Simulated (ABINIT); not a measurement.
# SnSe2 (P-3m1): G0W0 in ABINIT against the bands in the screening

Wanted: the cheapest bands in the screening that holds the gap of SnSe2 (P-3m1).

Program: ABINIT 10.8.3. Level of theory: PBE and many-body steps on it, plane waves. Results are calculated unless marked as measured.

### Step 1. Set-up

Symmetry: P-3m1, No. 164, trigonal system. The conventional cell has a = 3.811 Å, b = 3.811 Å, c = 6.136 Å, α = 90.00°, β = 90.00°, γ = 120.00°. Sn has 6 Se at 2.68 Å nearest. Se has 3 Sn at 2.68 Å nearest. Farther neighbours and most contacts between anions are not listed.

The cell and positions come from the Crystallography Open Database and are kept as given unless a step says otherwise.

### Step 2. Screening, 3×3×2 mesh, 31 bands, screening to 130.6 eV

This step: ABINIT 10.8.3; RPA screening on PBE, plane waves, norm-conserving pseudopotentials.

The RPA dielectric matrix is built and inverted for each q.

Input file run.abi:

```
acell 3*1.0 Angstrom
rprim 
  3.810999999987 0.000000000003 0.000000000000
  -1.905499999996 3.300422813810 0.000000000000
  0.000000000000 0.000000000000 6.136000000000
ntypat 2
znucl 50 34
natom 3
typat 1 2 2
xred 
  0.000000000000 0.000000000000 0.000000000000
  0.333333333333 0.666666666667 0.249000000000
  0.666666666667 0.333333333333 0.751000000000
pp_dirpath "pseudos"
pseudos "Sn.upf, Se.upf"
ecut 39
ngkpt 3 3 2
nshiftk 1
shiftk 0 0 0
kptopt 1
chksymbreak 0
istwfk *1
occopt 1
irdwfk 1
optdriver 3
nband 31
ecuteps 4.8
inclvkb 2
awtr 1
symchi 1
indata_prefix "in"
outdata_prefix "out"
tmpdata_prefix "tmp"
```

On the command line:

```console
$ OMP_NUM_THREADS=1 mpirun -n 8 abinit run.abi > log
```

The log of the run:

```text
.Version 10.8.3 of ABINIT. v10.8.2 released Aug 2026.

 Symmetries : space group P-3 m 1 (#164); Bravais hP (primitive hexag.)
[... echo of the input left out ...]
== DATASET  1 ==================================================================
-   mpi_nproc: 8, omp_nthreads: 1 (-1 if OMP is not activated)

--- !DatasetInfo
iteration_state: {dtset: 1, }
dimensions: {natom: 3, nkpt: 6, mband: 31, nsppol: 1, nspinor: 1, nspden: 1, mpw: 6092, }
cutoff_energies: {ecut:  39.0, pawecutdg:  -1.0, }
electrons: {nelect:   4.60000000E+01, charge:   0.00000000E+00, occopt:   1.00000000E+00, tsmear:   1.00000000E-02, }

 SCREENING: Calculation of the susceptibility and dielectric matrices

 Based on a program developped by R.W. Godby, V. Olevano, G. Onida, and L. Reining.
 Incorporated in ABINIT by V. Olevano, G.-M. Rignanese, and M. Torrent.
.Using double precision arithmetic ; gwpc =  8

[... cell and pseudopotentials left out ...]
--------------------------------------------------------------------------------

 ==== K-mesh for the wavefunctions ====
 Number of points in the irreducible wedge :     6
[... list of points left out ...]
 Together with 12 symmetry operations and time-reversal symmetry
 yields    18 points in the full Brillouin Zone.

 ==== Q-mesh for the screening function ====
 Number of points in the irreducible wedge :     6
[... list of points left out ...]
 Together with 12 symmetry operations and time-reversal symmetry
 yields    18 points in the full Brillouin Zone.

 setmesh: FFT mesh size selected  =    24x   24x   45
          total number of points  =        25920

 vcoul_init : cutoff-mode = AUXILIARY_FUNCTION
 q-points for optical limit:   1
     1)      0.000010    0.000020    0.000030

- screening: taking advantage of time-reversal symmetry
- Maximum band index for partially occupied states nbvw = 23
- Remaining bands to be divided among processors   nbcw = 8
- Number of bands treated by each node ~1

 Number of electrons calculated from density =   46.0000; Expected =   46.0000
 average of density, n =  0.088322
 r_s =    1.3930
 omega_plasma =   28.6675 [eV]

 calculating chi0 at frequencies [eV] :
  1    0.000000E+00    0.000000E+00
  2    0.000000E+00    2.866746E+01

--------------------------------------------------------------------------------
  q-point number  1        q = ( 0.000000, 0.000000, 0.000000) [r.l.u.]
--------------------------------------------------------------------------------
[... chi0 elements left out ...]
 For q-point:  0.000010 0.000020 0.000030
  dielectric constant =  19.6796
  dielectric constant without local fields =  22.7379

  Average fulfillment of the sum rule on Im[epsilon] for q-point    1 :     12.55  [%]
[... wings left out ...]
  q-point number  2        q = ( 0.333333, 0.000000, 0.000000) [r.l.u.]
--------------------------------------------------------------------------------
[... chi0 elements left out ...]
  Average fulfillment of the sum rule on Im[epsilon] for q-point    2 :     18.73  [%]

 [... 4 further q-points ...]
```

It took 6.9 s on 8 MPI ranks of Arm Neoverse N1, shared host; peak memory 1.3 GiB.

Numbers from this step:

| Quantity | Value |
| --- | --- |
| ε∞ with local fields, on this mesh, along the program's q direction | 19.68 |
| the same without local fields | 22.74 |
| plasma frequency | 28.67 eV |
| plane waves in the screening matrix | 263 |

Local fields lower ε∞ by 13 %. On a Γ-centred mesh this coarse the value itself is usually too large, while a short band sum pulls it down.

### Step 3. 31 bands

This step: G0W0 on PBE, plane waves, norm-conserving pseudopotentials.

run.abi: that of step 2 with these lines changed.

```diff
@@ -24,8 +24,15 @@
 irdwfk 1
-optdriver 3
-nband 31
+optdriver 4
+nband 112
+gwcalctyp 0
+ecutsigx 39
+symsigma 1
+nkptgw 1
+kptgw 
+  0.0000000000 0.0000000000 0.0000000000
+bdgw 
+  21 25
 ecuteps 4.8
-inclvkb 2
-awtr 1
-symchi 1
+irdscr 1
+ppmodel 1
 indata_prefix "in"
```

The log of the run:

```text
.Version 10.8.3 of ABINIT. v10.8.2 released Aug 2026.

 Symmetries : space group P-3 m 1 (#164); Bravais hP (primitive hexag.)
[... echo of the input left out ...]
== DATASET  1 ==================================================================
-   mpi_nproc: 8, omp_nthreads: 1 (-1 if OMP is not activated)

--- !DatasetInfo
iteration_state: {dtset: 1, }
dimensions: {natom: 3, nkpt: 6, mband: 112, nsppol: 1, nspinor: 1, nspden: 1, mpw: 6092, }
cutoff_energies: {ecut:  39.0, pawecutdg:  -1.0, }
electrons: {nelect:   4.60000000E+01, charge:   0.00000000E+00, occopt:   1.00000000E+00, tsmear:   1.00000000E-02, }

 SIGMA: Calculation of the GW corrections

 Based on a program developped by R.W. Godby, V. Olevano, G. Onida, and L. Reining.
 Incorporated in ABINIT by V. Olevano, G.-M. Rignanese, and M. Torrent.
.Using double precision arithmetic ; gwpc =  8

[... cell and pseudopotentials left out ...]
--------------------------------------------------------------------------------

 ==== K-mesh for the wavefunctions ====
 Number of points in the irreducible wedge :     6
[... list of points left out ...]
 Together with 12 symmetry operations and time-reversal symmetry
 yields    18 points in the full Brillouin Zone.

 ==== Q-mesh for screening function ====
 Number of points in the irreducible wedge :     6
[... list of points left out ...]
 Together with 12 symmetry operations and time-reversal symmetry
 yields    18 points in the full Brillouin Zone.

 vcoul_init : cutoff-mode = AUXILIARY_FUNCTION
 q-points for optical limit:   1
     1)      0.000010    0.000020    0.000030
 setmesh: FFT mesh size selected  =    36x   36x   72
          total number of points  =        93312

 Number of electrons calculated from density =   46.0000; Expected =   46.0000
 average of density, n =  0.088322
 r_s =    1.3930
 omega_plasma =   28.6675 [eV]

 === KS Band Gaps ===
  >>>> For spin  1
   Minimum direct gap =   1.0626 [eV], located at k-point      :   0.0000  0.0000  0.0000
   Fundamental gap    =   1.0626 [eV], Top of valence bands at :   0.0000  0.0000  0.0000
                                       Bottom of conduction at :   0.0000  0.0000  0.0000
 SIGMA fundamental parameters:
 PLASMON POLE MODEL  1
 number of plane-waves for SigmaX                 5979
 number of plane-waves for SigmaC and W            263
 number of plane-waves for wavefunctions          5979
 number of bands                                   112
 number of independent spin polarizations            1
 number of spinorial components                      1
 number of k-points in IBZ                           6
 number of q-points in IBZ                           6
 number of symmetry operations                      12
 number of k-points in BZ                           18
 number of q-points in BZ                           18
 number of frequencies for dSigma/dE                 9
 frequency step for dSigma/dE [eV]                0.25
 number of omega for Sigma on real axis              0
 max omega for Sigma on real axis  [eV]           0.00
 zcut for avoiding poles [eV]                     0.10

 EPSILON^-1 parameters (SCR file):
 dimension of the eps^-1 matrix on file            263
 dimension of the eps^-1 matrix used               263
 number of plane-waves for wavefunctions          5979
 number of bands                                    31
 number of q-points in IBZ                           6
 number of frequencies                               2
 number of real frequencies                          1
 number of imag frequencies                          1

 matrix elements of self-energy operator (all in [eV])

 Perturbative Calculation

--- !SelfEnergy_ee
iteration_state: {dtset: 1, }
kpoint     : [   0.000,    0.000,    0.000, ]
spin       : 1
KS_gap     :    1.063
QP_gap     :    2.114
Delta_QP_KS:    1.052
data: !SigmaeeData |
     Band     E0 <VxcDFT>   SigX SigC(E0)      Z dSigC/dE  Sig(E)    E-E0       E
       21   3.393 -13.952 -17.164   2.628   0.768  -0.302 -14.401  -0.449   2.944
       22   3.393 -13.952 -17.164   2.628   0.768  -0.302 -14.401  -0.449   2.944
       23   3.798 -14.046 -17.403   2.554   0.771  -0.297 -14.665  -0.619   3.180
       24   4.861 -13.167 -10.116  -2.508   0.797  -0.255 -12.734   0.433   5.294
       25   6.747 -11.004  -7.092  -3.240   0.804  -0.243 -10.463   0.541   7.287

== END DATASET(S) ==============================================================
================================================================================

 -outvars: echo values of variables after computation  --------
           etotal      0.0000000000E+00
            nband         112
             nkpt           6
          spgroup         164
 [... the other variables as echoed above ...]

 Calculation completed.
```

Wall time 7.1 s (8 MPI ranks); peak memory 1.3 GiB; 56 s of CPU time.

Numbers from this step:

* G0W0 gap on the points computed: 2.114 eV
* starting gap on the mesh: 1.063 eV
* k of the valence top: 0, 0, 0
* k of the conduction bottom: 0, 0, 0
* Z at the valence top: 0.771
* Z at the conduction bottom: 0.797
* least direct G0W0 gap on the computed points: 2.114 eV

### Step 4. Screening, 3×3×2 mesh, 43 bands, screening to 130.6 eV

This step: RPA screening on PBE, plane waves, norm-conserving pseudopotentials.

run.abi: that of step 3 with these lines changed.

```diff
@@ -24,15 +24,8 @@
 irdwfk 1
-optdriver 4
-nband 112
-gwcalctyp 0
-ecutsigx 39
-symsigma 1
-nkptgw 1
-kptgw 
-  0.0000000000 0.0000000000 0.0000000000
-bdgw 
-  21 25
+optdriver 3
+nband 43
 ecuteps 4.8
-irdscr 1
-ppmodel 1
+inclvkb 2
+awtr 1
+symchi 1
 indata_prefix "in"
```

The log of the run:

```text
.Version 10.8.3 of ABINIT. v10.8.2 released Aug 2026.

 Symmetries : space group P-3 m 1 (#164); Bravais hP (primitive hexag.)
[... echo of the input left out ...]
== DATASET  1 ==================================================================
-   mpi_nproc: 8, omp_nthreads: 1 (-1 if OMP is not activated)

--- !DatasetInfo
iteration_state: {dtset: 1, }
dimensions: {natom: 3, nkpt: 6, mband: 43, nsppol: 1, nspinor: 1, nspden: 1, mpw: 6092, }
cutoff_energies: {ecut:  39.0, pawecutdg:  -1.0, }
electrons: {nelect:   4.60000000E+01, charge:   0.00000000E+00, occopt:   1.00000000E+00, tsmear:   1.00000000E-02, }

 SCREENING: Calculation of the susceptibility and dielectric matrices

 Based on a program developped by R.W. Godby, V. Olevano, G. Onida, and L. Reining.
 Incorporated in ABINIT by V. Olevano, G.-M. Rignanese, and M. Torrent.
.Using double precision arithmetic ; gwpc =  8

[... cell and pseudopotentials left out ...]
--------------------------------------------------------------------------------

 ==== K-mesh for the wavefunctions ====
 Number of points in the irreducible wedge :     6
[... list of points left out ...]
 Together with 12 symmetry operations and time-reversal symmetry
 yields    18 points in the full Brillouin Zone.

 ==== Q-mesh for the screening function ====
 Number of points in the irreducible wedge :     6
[... list of points left out ...]
 Together with 12 symmetry operations and time-reversal symmetry
 yields    18 points in the full Brillouin Zone.

 setmesh: FFT mesh size selected  =    24x   24x   45
          total number of points  =        25920

 vcoul_init : cutoff-mode = AUXILIARY_FUNCTION
 q-points for optical limit:   1
     1)      0.000010    0.000020    0.000030

- screening: taking advantage of time-reversal symmetry
- Maximum band index for partially occupied states nbvw = 23
- Remaining bands to be divided among processors   nbcw = 20
- Number of bands treated by each node ~2

 Number of electrons calculated from density =   46.0000; Expected =   46.0000
 average of density, n =  0.088322
 r_s =    1.3930
 omega_plasma =   28.6675 [eV]

 calculating chi0 at frequencies [eV] :
  1    0.000000E+00    0.000000E+00
  2    0.000000E+00    2.866746E+01

--------------------------------------------------------------------------------
  q-point number  1        q = ( 0.000000, 0.000000, 0.000000) [r.l.u.]
--------------------------------------------------------------------------------
[... chi0 elements left out ...]
 For q-point:  0.000010 0.000020 0.000030
  dielectric constant =  19.9241
  dielectric constant without local fields =  22.9353

  Average fulfillment of the sum rule on Im[epsilon] for q-point    1 :     23.74  [%]
[... wings left out ...]
  q-point number  2        q = ( 0.333333, 0.000000, 0.000000) [r.l.u.]
--------------------------------------------------------------------------------
[... chi0 elements left out ...]
  Average fulfillment of the sum rule on Im[epsilon] for q-point    2 :     29.99  [%]

 [... 4 further q-points ...]
```

Run time: 11 s. Hardware: 8 MPI ranks; peak memory 1.3 GiB.

Numbers from this step:

```yaml
eps_infinity_with_local_fields_on_this_mesh_along_the_program_s_q_direction: 19.92
the_same_without_local_fields: 22.94
plasma_frequency: 28.67 eV
plane_waves_in_the_screening_matrix: 263
```

### Step 5. 43 bands

The self-energy is evaluated for the states that the input lists, and the levels follow from it, in one-shot runs by the linearised quasiparticle equation.

This step: G0W0 on PBE, plane waves, norm-conserving pseudopotentials.

run.abi: that of step 4 with these lines changed.

```diff
@@ -24,8 +24,15 @@
 irdwfk 1
-optdriver 3
-nband 43
+optdriver 4
+nband 112
+gwcalctyp 0
+ecutsigx 39
+symsigma 1
+nkptgw 1
+kptgw 
+  0.0000000000 0.0000000000 0.0000000000
+bdgw 
+  21 25
 ecuteps 4.8
-inclvkb 2
-awtr 1
-symchi 1
+irdscr 1
+ppmodel 1
 indata_prefix "in"
```

The log of the run:

```text
.Version 10.8.3 of ABINIT. v10.8.2 released Aug 2026.

 Symmetries : space group P-3 m 1 (#164); Bravais hP (primitive hexag.)
[... echo of the input left out ...]
== DATASET  1 ==================================================================
-   mpi_nproc: 8, omp_nthreads: 1 (-1 if OMP is not activated)

--- !DatasetInfo
iteration_state: {dtset: 1, }
dimensions: {natom: 3, nkpt: 6, mband: 112, nsppol: 1, nspinor: 1, nspden: 1, mpw: 6092, }
cutoff_energies: {ecut:  39.0, pawecutdg:  -1.0, }
electrons: {nelect:   4.60000000E+01, charge:   0.00000000E+00, occopt:   1.00000000E+00, tsmear:   1.00000000E-02, }

 SIGMA: Calculation of the GW corrections

 Based on a program developped by R.W. Godby, V. Olevano, G. Onida, and L. Reining.
 Incorporated in ABINIT by V. Olevano, G.-M. Rignanese, and M. Torrent.
.Using double precision arithmetic ; gwpc =  8

[... cell and pseudopotentials left out ...]
--------------------------------------------------------------------------------

 ==== K-mesh for the wavefunctions ====
 Number of points in the irreducible wedge :     6
[... list of points left out ...]
 Together with 12 symmetry operations and time-reversal symmetry
 yields    18 points in the full Brillouin Zone.

 ==== Q-mesh for screening function ====
 Number of points in the irreducible wedge :     6
[... list of points left out ...]
 Together with 12 symmetry operations and time-reversal symmetry
 yields    18 points in the full Brillouin Zone.

 vcoul_init : cutoff-mode = AUXILIARY_FUNCTION
 q-points for optical limit:   1
     1)      0.000010    0.000020    0.000030
 setmesh: FFT mesh size selected  =    36x   36x   72
          total number of points  =        93312

 Number of electrons calculated from density =   46.0000; Expected =   46.0000
[...]
number of q-points in IBZ                           6
 number of symmetry operations                      12
 number of k-points in BZ                           18
 number of q-points in BZ                           18
 number of frequencies for dSigma/dE                 9
 frequency step for dSigma/dE [eV]                0.25
 number of omega for Sigma on real axis              0
 max omega for Sigma on real axis  [eV]           0.00
 zcut for avoiding poles [eV]                     0.10

 EPSILON^-1 parameters (SCR file):
 dimension of the eps^-1 matrix on file            263
 dimension of the eps^-1 matrix used               263
 number of plane-waves for wavefunctions          5979
 number of bands                                    43
 number of q-points in IBZ                           6
 number of frequencies                               2
 number of real frequencies                          1
 number of imag frequencies                          1

 matrix elements of self-energy operator (all in [eV])

 Perturbative Calculation

--- !SelfEnergy_ee
iteration_state: {dtset: 1, }
kpoint     : [   0.000,    0.000,    0.000, ]
spin       : 1
KS_gap     :    1.063
QP_gap     :    1.968
Delta_QP_KS:    0.905
data: !SigmaeeData |
     Band     E0 <VxcDFT>   SigX SigC(E0)      Z dSigC/dE  Sig(E)    E-E0       E
       21   3.393 -13.952 -17.164   2.532   0.776  -0.289 -14.480  -0.528   2.865
       22   3.393 -13.952 -17.164   2.532   0.776  -0.289 -14.480  -0.528   2.865
       23   3.798 -14.046 -17.403   2.452   0.782  -0.279 -14.754  -0.707   3.091
       24   4.861 -13.167 -10.116  -2.804   0.802  -0.247 -12.969   0.198   5.059
       25   6.747 -11.004  -7.092  -3.574   0.810  -0.235 -10.730   0.274   7.021

== END DATASET(S) ==============================================================
================================================================================

 -outvars: echo values of variables after computation  --------
           etotal      0.0000000000E+00
            nband         112
             nkpt           6
          spgroup         164
 [... the other variables as echoed above ...]

 Calculation completed.
```

It took 7 s on 8 MPI ranks; peak memory 1.3 GiB.

This step gave:

| Item | Value |
| --- | --- |
| G0W0 gap on the points computed | 1.968 eV |
| starting gap on the mesh | 1.063 eV |
| k of the valence top | 0, 0, 0 |
| k of the conduction bottom | 0, 0, 0 |
| Z at the valence top | 0.782 |
| Z at the conduction bottom | 0.802 |
| least direct G0W0 gap on the computed points | 1.968 eV |

The gap on the mesh goes from 1.06 eV to 1.97 eV, a correction of +0.91 eV.

### Step 6. Screening, 3×3×2 mesh, 112 bands, screening to 130.6 eV

This step: RPA screening on PBE, plane waves, norm-conserving pseudopotentials.

run.abi: that of step 5 with these lines changed.

```diff
@@ -24,15 +24,8 @@
 irdwfk 1
-optdriver 4
+optdriver 3
 nband 112
-gwcalctyp 0
-ecutsigx 39
-symsigma 1
-nkptgw 1
-kptgw 
-  0.0000000000 0.0000000000 0.0000000000
-bdgw 
-  21 25
 ecuteps 4.8
-irdscr 1
-ppmodel 1
+inclvkb 2
+awtr 1
+symchi 1
 indata_prefix "in"
```

The log of the run:

```text
.Version 10.8.3 of ABINIT. v10.8.2 released Aug 2026.

 Symmetries : space group P-3 m 1 (#164); Bravais hP (primitive hexag.)
[... echo of the input left out ...]
== DATASET  1 ==================================================================
-   mpi_nproc: 8, omp_nthreads: 1 (-1 if OMP is not activated)

--- !DatasetInfo
iteration_state: {dtset: 1, }
dimensions: {natom: 3, nkpt: 6, mband: 112, nsppol: 1, nspinor: 1, nspden: 1, mpw: 6092, }
cutoff_energies: {ecut:  39.0, pawecutdg:  -1.0, }
[...]
--------------------------------------------------------------------------------
[... chi0 elements left out ...]
 For q-point:  0.000010 0.000020 0.000030
  dielectric constant =  20.1596
  dielectric constant without local fields =  23.0074

  Average fulfillment of the sum rule on Im[epsilon] for q-point    1 :     54.59  [%]
[... wings left out ...]
  q-point number  2        q = ( 0.333333, 0.000000, 0.000000) [r.l.u.]
--------------------------------------------------------------------------------
[... chi0 elements left out ...]
  Average fulfillment of the sum rule on Im[epsilon] for q-point    2 :     60.07  [%]

 [... 4 further q-points ...]
```

It took 29 s on 8 MPI ranks; peak memory 1.5 GiB; 3.9 min of CPU time.

This step gave:

```yaml
eps_infinity_with_local_fields_on_this_mesh_along_the_program_s_q_direction: 20.16
the_same_without_local_fields: 23.01
plasma_frequency: 28.67 eV
plane_waves_in_the_screening_matrix: 263
```

[end of part 1 of 2]

[Paths, hosts, dates, memory and timing lines, banners, echoed tables and standing remarks are left out of the program output.]

[Logs are printed without paths, hosts, clocks, repeated set-up lines and the standing remarks that a program may print on its own settings, such as how far it seeks lower states.]

[Runs of the session that timed out or met a known fault of the program may be left out.]

[Hosts, paths, dates, database ids (printed as entryN), source tags and the programs' standing remarks are cut or masked in the printed files.]

[G0W0 gaps are taken among the corrected bands and points alone; a level outside them can change the order at an edge.]

[Where the unnamed code stands beside ABINIT at settings called matched, ABINIT's density can come from a denser mesh and the files from another edition; pairs whose starting gaps differed by over 0.03 eV were left out, so agreement reads better than it is.]
